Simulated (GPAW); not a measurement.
# Cost against accuracy in the optics of ZnS, part 2 of 2

Aim: to see which settings the spectrum of ZnS depends on, and what each costs. The cell comes from an older database entry, whose edges can differ from later determinations, mostly by under a per cent.

GPAW 26.7.0; DFT, PBE, plane-wave PAW (GPAW data sets), scalar-relativistic, RPA, optical limit.

So far. Step 5 (Scissors of 1.2 eV): ε∞ goes from 5.63 to 4.87 and the main peak goes from 5.95 to 7.15 eV, at about the same cost.

The database entry behind the starting cell differs from later determinations by our own check (about 0.1 % short), so it need not match the best structure at ambient conditions.

## (6) Scissors of 1.6 eV (continued)

The Im ε has structure finer than the step of the table below, so its rows give means over 0.5 eV, whole bins alone (the curve runs from 0 to 14.0 eV). Peaks (eV: height): base run 4.70: 6.62, 5.97: 10.0, 7.97: 6.30; scissors of 1.6 eV 6.28: 6.66, 7.55: 10.1, 9.62: 6.36.

The runs together. The Im ε by photon energy; means over each step:

| photon energy (eV) | base run | scissors of 1.6 eV |
| --- | --- | --- |
| 0.5 | 0.0264 | 0.0103 |
| 1.0 | 0.0601 | 0.0214 |
| 1.5 | 0.125 | 0.0345 |
| 2.0 | 0.438 | 0.0515 |
| 2.5 | 0.891 | 0.0767 |
| 3.0 | 1.40 | 0.126 |
| 3.5 | 2.06 | 0.375 |
| 4.0 | 3.95 | 0.708 |
| 4.5 | 5.33 | 1.41 |
| 5.0 | 5.26 | 1.90 |
| 5.5 | 6.81 | 3.62 |
| 6.0 | 9.34 | 4.86 |
| 6.5 | 8.75 | 5.60 |
| 7.0 | 4.87 | 6.23 |
| 7.5 | 5.37 | 9.13 |
| 8.0 | 5.77 | 9.27 |
| 8.5 | 4.64 | 5.40 |
| 9.0 | 3.70 | 5.15 |
| 9.5 | 3.11 | 5.91 |
| 10.0 | 2.34 | 4.84 |
| 10.5 | 2.40 | 3.98 |
| 11.0 | 2.14 | 3.30 |
| 11.5 | 1.72 | 2.47 |
| 12.0 | 1.62 | 2.38 |
| 12.5 | 1.53 | 2.28 |
| 13.0 | 1.36 | 1.83 |
| 13.5 | 1.07 | 1.62 |

ε∞ goes from 5.63 to 4.68 and the main peak goes from 5.95 to 7.55 eV, at about the same cost.

## (7) Scissors of 2 eV

The input, df.py:

```python
from gpaw.response.df import DielectricFunction

df = DielectricFunction('full.gpw', frequencies={'type': 'nonlinear', 'domega0': 0.03, 'omega2': 8},
                        ecut=50,
                        eta=0.15,
                        nbands=30,
                        eshift=2.0,
                        txt='df.txt')
for direction in ['x']:
    df.get_dielectric_function(xc='RPA', direction=direction, filename=f'df_{direction}.csv')
```

Launch:

```sh
$ OMP_NUM_THREADS=1 python df.py
```

Numbers of over 12 decimals in the logs are rounded to 6 here.

The log of the run:

```text
Using integrator: PointIntegrator
NonLinearFrequencyDescriptor(from 0.000 to 47.611 eV, 459 points)
Nonperiodic BCs:  [False False False]
Using integrator: PointIntegrator
NonLinearFrequencyDescriptor(from 0.000 to 47.611 eV, 459 points)
Nonperiodic BCs:  [False False False]

Calculating chi0 body with:
    Ground state adapter containing:
    Number of spins: 1
    Number of kpoints: 1331
    Number of irreducible kpoints: 56
    Number of completely occupied states: 9
    Number of partially occupied states: 9

    Linear response parametrization:
    q_c: [0.0, 0.0, 0.0]
[...]
Calculating chi0 optical extensions with:
    Ground state adapter containing:
    Number of spins: 1
    Number of kpoints: 1331
    Number of irreducible kpoints: 56
    Number of completely occupied states: 9
    Number of partially occupied states: 9

    Linear response parametrization:
    Number of frequency points: 459
    Planewave cutoff: 50.0
    Number of bands: 30
    Number of planewaves: 27
    Broadening (eta): 0.15
Integrating chi0 head and wings.

Symmetries of q_c:
    Direct symmetries (Uq -> q): 24
    Indirect symmetries (TUq -> q): 24
In total 48 allowed symmetries.

56 groups of equivalent kpoints. 95.792637% reduction.

Integral kind: spectral function wings
```

The job ended after 4.8 s (1 thread of Intel Xeon Platinum 8375C at 2.90GHz (Ice Lake), shared host; peak memory 0.23 GiB).

This step gave:

```
electronic dielectric constant ε∞, mean over x, y and z (by symmetry where fewer were run) : 4.502
main peak of Im epsilon, first axis                                                        : 7.952 eV
```

The Im ε has structure finer than the step of the table below, so its rows give means over 0.5 eV, whole bins alone (the curve runs from 0 to 14.0 eV). Peaks (eV: height): base run 4.70: 6.62, 5.97: 10.0, 7.97: 6.30; scissors of 2 eV 6.66: 6.62, 7.97: 10.1, 10.03: 6.34.

The runs together. The Im ε by photon energy; means over each step:

| photon energy (eV) | base run | scissors of 2 eV |
| --- | --- | --- |
| 0.5 | 0.0264 | 0.00858 |
| 1.0 | 0.0601 | 0.0178 |
| 1.5 | 0.125 | 0.0283 |
| 2.0 | 0.438 | 0.0413 |
| 2.5 | 0.891 | 0.0589 |
| 3.0 | 1.40 | 0.0863 |
| 3.5 | 2.06 | 0.146 |
| 4.0 | 3.95 | 0.457 |
| 4.5 | 5.33 | 0.906 |
| 5.0 | 5.26 | 1.41 |
| 5.5 | 6.81 | 2.07 |
| 6.0 | 9.34 | 3.96 |
| 6.5 | 8.75 | 5.35 |
| 7.0 | 4.87 | 5.29 |
| 7.5 | 5.37 | 6.85 |
| 8.0 | 5.77 | 9.38 |
| 8.5 | 4.64 | 8.79 |
| 9.0 | 3.70 | 4.92 |
| 9.5 | 3.11 | 5.40 |
| 10.0 | 2.34 | 5.83 |
| 10.5 | 2.40 | 4.70 |
| 11.0 | 2.14 | 3.77 |
| 11.5 | 1.72 | 3.17 |
| 12.0 | 1.62 | 2.38 |
| 12.5 | 1.53 | 2.44 |
| 13.0 | 1.36 | 2.19 |
| 13.5 | 1.07 | 1.76 |

ε∞ goes from 5.63 to 4.50 and the main peak goes from 5.95 to 7.95 eV, at about the same cost.

## (8) The ladder

Times are for 1 thread of Intel Xeon Platinum 8375C at 2.90GHz (Ice Lake), shared host. Results by setting:

```
no.                       run  electronic dielectric constant ε∞, mean over x, y and z (by symmetry where fewer were run)  main peak of Im epsilon, first axis (eV)   time  memory (GiB)
  1  dielectric function, RPA                                                                                       5.633                                     5.948  4.9 s          0.23
  2        scissors of 0.4 eV                                                                                       5.342                                     6.346  4.9 s          0.23
  3        scissors of 0.8 eV                                                                                       5.091                                     6.751  4.8 s          0.23
  4        scissors of 1.2 eV                                                                                       4.871                                     7.151  4.9 s          0.23
  5        scissors of 1.6 eV                                                                                       4.676                                     7.551  4.8 s          0.23
  6          scissors of 2 eV                                                                                       4.502                                     7.952  4.8 s          0.23
```

## (9) What came out

| Property | Result |
| --- | --- |
| electronic dielectric constant ε∞, mean over x, y and z (by symmetry where fewer were run) (RPA) | 5.63 |
| main peak of Im epsilon, first axis | 5.95 eV |

In words: ε∞ moves most in “scissors of 2 eV” (-20 %), “scissors of 1.6 eV” (-17 %) and “scissors of 1.2 eV” (-14 %). Local fields change the static value along x from 6.27 to 5.63 (-10 %). Across the runs of step 8 the electronic dielectric constant ε∞, mean over x, y and z (by symmetry where fewer were run) runs from 4.50 (scissors of 2 eV) to 5.63 (dielectric function, RPA). Excitons and phonon-assisted transitions are missing; PBE gaps are as a rule too small, which pulls the onset down and ε∞ up. The sum runs over mesh points, so small or evenly spaced maxima can still be ripples of the mesh. In this version of GPAW the matrix elements of the optical limit are incomplete, which can lower ε − 1 by up to a tenth where first-row anions or d states rule, and shift it by more in d metals.

[Machine, clock and banner lines and Python warnings are left out of the logs.]

[Logs are printed without paths, hosts, clocks, repeated set-up lines and the standing remarks that a program may print on its own settings, such as how far it seeks lower states.]

[Hosts, paths, dates, database ids (printed as entryN), source tags and the programs' standing remarks are cut or masked in the printed files.]
